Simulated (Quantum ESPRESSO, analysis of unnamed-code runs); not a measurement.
Computed results, one entry a study.

**BP (F-43m):H_i (+1), modes by finite differences (Quantum ESPRESSO)**

The cell holds 55 atoms: 27 B, 27 P and 1 H. Cell: a = 9.645 Å, b = 9.645 Å, c = 9.645 Å, α = 60.0°, β = 60.0°, γ = 60.0°. It derives from BP. Nearest the centre at fractional (0.292, 0.625, 0.625): H55 at 0.15 Å, B35 at 1.34 Å, P10 at 1.42 Å, B29 at 2.51 Å, B17 at 2.51 Å, B33 at 2.51 Å, P28 at 2.55 Å, P12 at 2.55 Å. The cell carries charge +1.

* method: Quantum ESPRESSO plane-wave DFT, PBE, GBRV 1.5 PBE potentials; relaxation of all atoms of a defect supercell at fixed charge in a uniform background (and 2 further levels or steps)
* program: Quantum ESPRESSO 7.5 and analysis of the unnamed code runs 0.2.0
* settings of one run: cutoff 612.256 eV, 116 bands, valence H: 1.0, P: 5.0, B: 3.0 e, potential kinds H: us, P: us, B: us
* cost: 37 runs, 17 min in all on 4 MPI ranks of Arm Neoverse V2, shared host (the runs of this entry)
* notes: The cell carries charge +1 in a uniform background. Limits: harmonic modes at zero temperature, one cell at the zone centre, and PBE’s own bond lengths, which move frequencies by a few per cent; hydrogen in a bridge or a short hydrogen bond is strongly anharmonic, and modes on the outer displaced atoms depend on the cut.
* atoms displaced: 6
* highest modes: 2414, 816 (2 modes), 665, 516 cm⁻¹
* highest mode lies on: H55, share 0.95

The highest mode lies at 2414 cm⁻¹, with a share of 0.95 on H55. In the relaxed cell the nearest neighbours of H55 are B35 at 1.20 Å, P10 at 1.56 Å and P16 at 2.42 Å.

[Hosts, paths, dates, database ids (printed as entryN), source tags and the programs' standing remarks are cut or masked in the printed files.]
